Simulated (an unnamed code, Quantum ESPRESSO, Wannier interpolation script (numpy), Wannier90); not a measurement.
# HRh: Hall conductivities by two programs, part 2 of 2

The same cell of HRh goes through two programs. Which numbers are robust?

unnamed code, and Quantum ESPRESSO with Wannier90; PBE, plane waves, spinors with spin–orbit coupling; Wannier interpolation.

So far. Step 4 (Sums over the zone): On the meshes from coarse to fine the spin Hall component z:xy at 300 K reads 1661, 1658 and 1659 (hbar/e) S/cm. The last step changes it by under 1 %, so at the Fermi energy the sum has settled for this model. Step 5 (SCF on spinors, Quantum ESPRESSO): The moments are lost.

## 9. Interpolation on dense meshes

Level of this step: Wannier interpolation of PBE plane-wave DFT on spinors with spin-orbit coupling, PseudoDojo norm-conserving fully relativistic potentials; rigid bands, intrinsic parts; majority spin along the axis (Wannier interpolation script (numpy)).

The same sums are made on Wannier90's model.

A script takes Wannier90's subspace and gauge as they are, with no iterations of its own, and reads the exact spin matrices. Pairs of states closer than 0.02 eV are damped in the spin and orbital sums (the key broadening serves the optics alone). Meshes are rounded to multiples of the Wannier mesh, and the results are averaged over the point group, which imposes its zeros and equalities. Vectors are given as (σ_yz, σ_zx, σ_xy). The axis is that of the majority spin, which the programs print as a positive magnetization (up less down electrons); the magnetic moment of electrons points against their spin, so papers that count along it give the other sign.

The input, berry.in:

```
seed = w
model = wannier90
reduce_mesh = true
fermi_energy = 19.98004
temperature = 300
threads = 2
electrons = 10
meshes = 42 42 42  90 90 90  138 138 138
outer_window = 8.96 62.85
frozen_window = 8.96 22.98
broadening = 0.05
```

Run with:

```
$ python berry.py berry.in
```

Log:

```text
Wannier interpolation of Berry-phase quantities

 bands 42, functions 20, k-points 216 (6 6 6), neighbours 8
 states in the outer window: 38 to 40; frozen: 10 to 12
 subspace: Omega_I = 14.0072 A^2 [...]; least singular value of the projections 1.57e-01; [...]; share on the trial orbitals 0.9968
 total spread 24.0294 A^2
   n      centre (A)                     spread (A^2)
   1    2.0125    2.0125    2.0125     0.4964
   2    2.0125    2.0125    2.0125     0.4964
   3    0.0000    0.0000    0.0000     1.8558
   4    0.0000    0.0000    0.0000     1.8555
   5    0.0000    0.0000    0.0000     1.9561
   6    0.0000    0.0000    0.0000     1.9558
[...]
sums are averaged over 96 operations of the point group (48 with time reversal)
 Fermi level of the model for 10 electrons at 300 K: 19.9618 eV (-18 meV from the typed one)
 model ready after 8 s

 anomalous Hall conductivity at the Fermi level (S/cm)
   mesh            T = 0: yz          zx          xy    |  T: yz          zx          xy       seconds   points summed
   42   42   42          0.0         0.0         0.0  |         0.0         0.0         0.0      30.5     74088
   90   90   90          0.0         0.0         0.0  |         0.0         0.0         0.0      10.9     25920
  138  138  138          0.0         0.0         0.0  |         0.0         0.0         0.0      32.3     78624
 mesh 42 42 42: spin Hall z:xy x:yz y:zx    1667.8    1667.8    1667.8; orbital    2523.4    2523.4    2523.4; Nernst   0.000   0.000   0.000
 mesh 90 90 90: spin Hall z:xy x:yz y:zx    1662.6    1662.6    1662.6; orbital    2521.1    2521.1    2521.1; Nernst   0.000   0.000   0.000
 mesh 138 138 138: spin Hall z:xy x:yz y:zx    1664.0    1664.0    1664.0; orbital    2520.4    2520.4    2520.4; Nernst   0.000   0.000   0.000
 largest part removed by the averaging on the shifted mesh 42 42 42 (noise of model and mesh): ahc 28, shc 15, ohc 17

 at the Fermi level, T = 300 K: states below 10.000, density of states 2.520 /eV a cell
[...]
plasma energies xx yy zz (eV):    6.993    6.993    6.993
[...]
spin Hall conductivity ((hbar/e) S/cm); rows current, columns field
   x         0.0        0.0        0.0
             0.0        0.0     1664.0
             0.0    -1664.0        0.0
   y         0.0        0.0    -1664.0
             0.0        0.0        0.0
          1664.0        0.0        0.0
   z         0.0     1664.0        0.0
         -1664.0        0.0        0.0
             0.0        0.0        0.0
 orbital (atom-centred) Hall conductivity ((hbar/e) S/cm); rows current, columns field
   x         0.0        0.0        0.0
             0.0        0.0     2520.4
             0.0    -2520.4        0.0
   y         0.0        0.0    -2520.4
             0.0        0.0        0.0
          2520.4        0.0        0.0
   z         0.0     2520.4        0.0
         -2520.4        0.0        0.0
             0.0        0.0        0.0
[...]
done after 81 s
```

Elapsed: 82 s, on 2 threads of Arm Neoverse V2, shared host; peak memory 0.35 GiB; 2.7 min of CPU time.

The model follows the run's bands within 1.5 eV of the Fermi energy to 5.2 meV r.m.s. and 30 meV at worst, inside the 50 and 400 meV that were set as limits.

On the meshes from coarse to fine the spin Hall component z:xy at 300 K reads 1668, 1663 and 1664 (hbar/e) S/cm. The last step changes it by under 1 %, so at the Fermi energy the sum has settled for this model.

## 10. The two chains compared

Potentials: norm-conserving in the unnamed code, norm-conserving in Quantum ESPRESSO (the same PseudoDojo files). Cutoffs 960 and 1224.5 eV, self-consistent meshes 9×9×9 and 12×12×12, smearing 0.05 and 0.05 eV.

```csv
quantity,unnamed code,Quantum ESPRESSO
spin Hall conductivity ((hbar/e) S/cm),1659,1664
"miss along the path near the Fermi energy, r.m.s. (eV)",0.006891,0.0052
```

The runs together, line z:xy. Spin Hall conductivity, z:xy against shift of the Fermi energy, zero at the neutral filling; values in (hbar/e) S/cm:

```csv
shift of the Fermi energy (eV),unnamed code,Quantum ESPRESSO
-1.50,-334,-323
-1.35,-461,-452
-1.20,-265,-263
-1.05,-179,-181
-0.95,-132,-134
-0.80,-55.6,-60.4
-0.65,40.9,35.9
-0.50,188,180
-0.35,454,447
-0.20,809,821
-0.05,1453,1456
0.00,1659,1664
0.05,1741,1750
0.20,1374,1362
0.35,921,901
0.50,577,562
0.65,413,399
0.80,330,320
0.95,273,266
1.05,243,238
1.20,208,204
1.35,180,178
1.50,158,156
```

## 11. A check by hand

The volume an atom is 8.15 Å³, and its cube root, d = 2.01 Å, serves as a length scale. One conductance quantum over that length gives (e²/h)/d = 3.874×10⁻⁵ S / 2.01×10⁻⁸ cm = 1927 S/cm. The computed 1664 (ħ/e) × S/cm is 0.86 of that. For a sample with a resistivity of 50 μΩ cm (σ = 2×10⁴ S/cm, a value assumed for the example) the spin Hall angle, θ = (2e/ħ) σ_s/σ, would be 2 × 1664/20000 = 17 %; authors who leave out the factor 2 quote half of that.

## 12. Summary of results

| Property | Result |
| --- | --- |
| spin Hall conductivity, the unnamed code | 1659 (hbar/e) S/cm |
| spin Hall conductivity, Quantum ESPRESSO | 1664 (hbar/e) S/cm |

**Reading.** The spin Hall conductivities, 1659 and 1664, differ by 0.30 % of the larger. Over the scan the two curves (z:xy) lie furthest apart at a shift of 0.35 eV (921 against 901), which is 1.2 % of the larger curve's peak. Both models are summed by one script on like meshes, so this tests the states and the Wannier functions, not the sum. The spin operators differ too: projected for the unnamed code, exact for Quantum ESPRESSO. postw90, at 0 K, on coarse meshes and at the typed Fermi energy, gives a spin Hall component z:xy of 1963 on 24×24×24; sums at 0 K on such meshes scatter, so these are rough checks. The orbital Hall values in the logs, 2468 and 2520, use the same shells but different trial orbitals. Only the intrinsic part is computed; wherever there are carriers, scattering adds side-jump and skew parts of either sign. The typed moments were lost or fell under 0.15 μB, so the values are those of a state taken as non-magnetic. The cell comes from a database of computed structures and need not be a phase that has been made.

[Logs and program files are shortened in this print: banners, set-up blocks, solver, clock and traceback lines can be left out without a mark of their own.]

[Logs are printed without paths, hosts, clocks, repeated set-up lines and the standing remarks that a program may print on its own settings, such as how far it seeks lower states.]

[Hosts, paths, dates, database ids (printed as entryN), source tags and the programs' standing remarks are cut or masked in the printed files.]

[Where a cell is said to come from a database of computed structures, the database is the Materials Project.]

[Lattice constants of own cells that a recipe calls measured were typed without a cited source.]

[This study's Quantum ESPRESSO runs used version 7.5.]
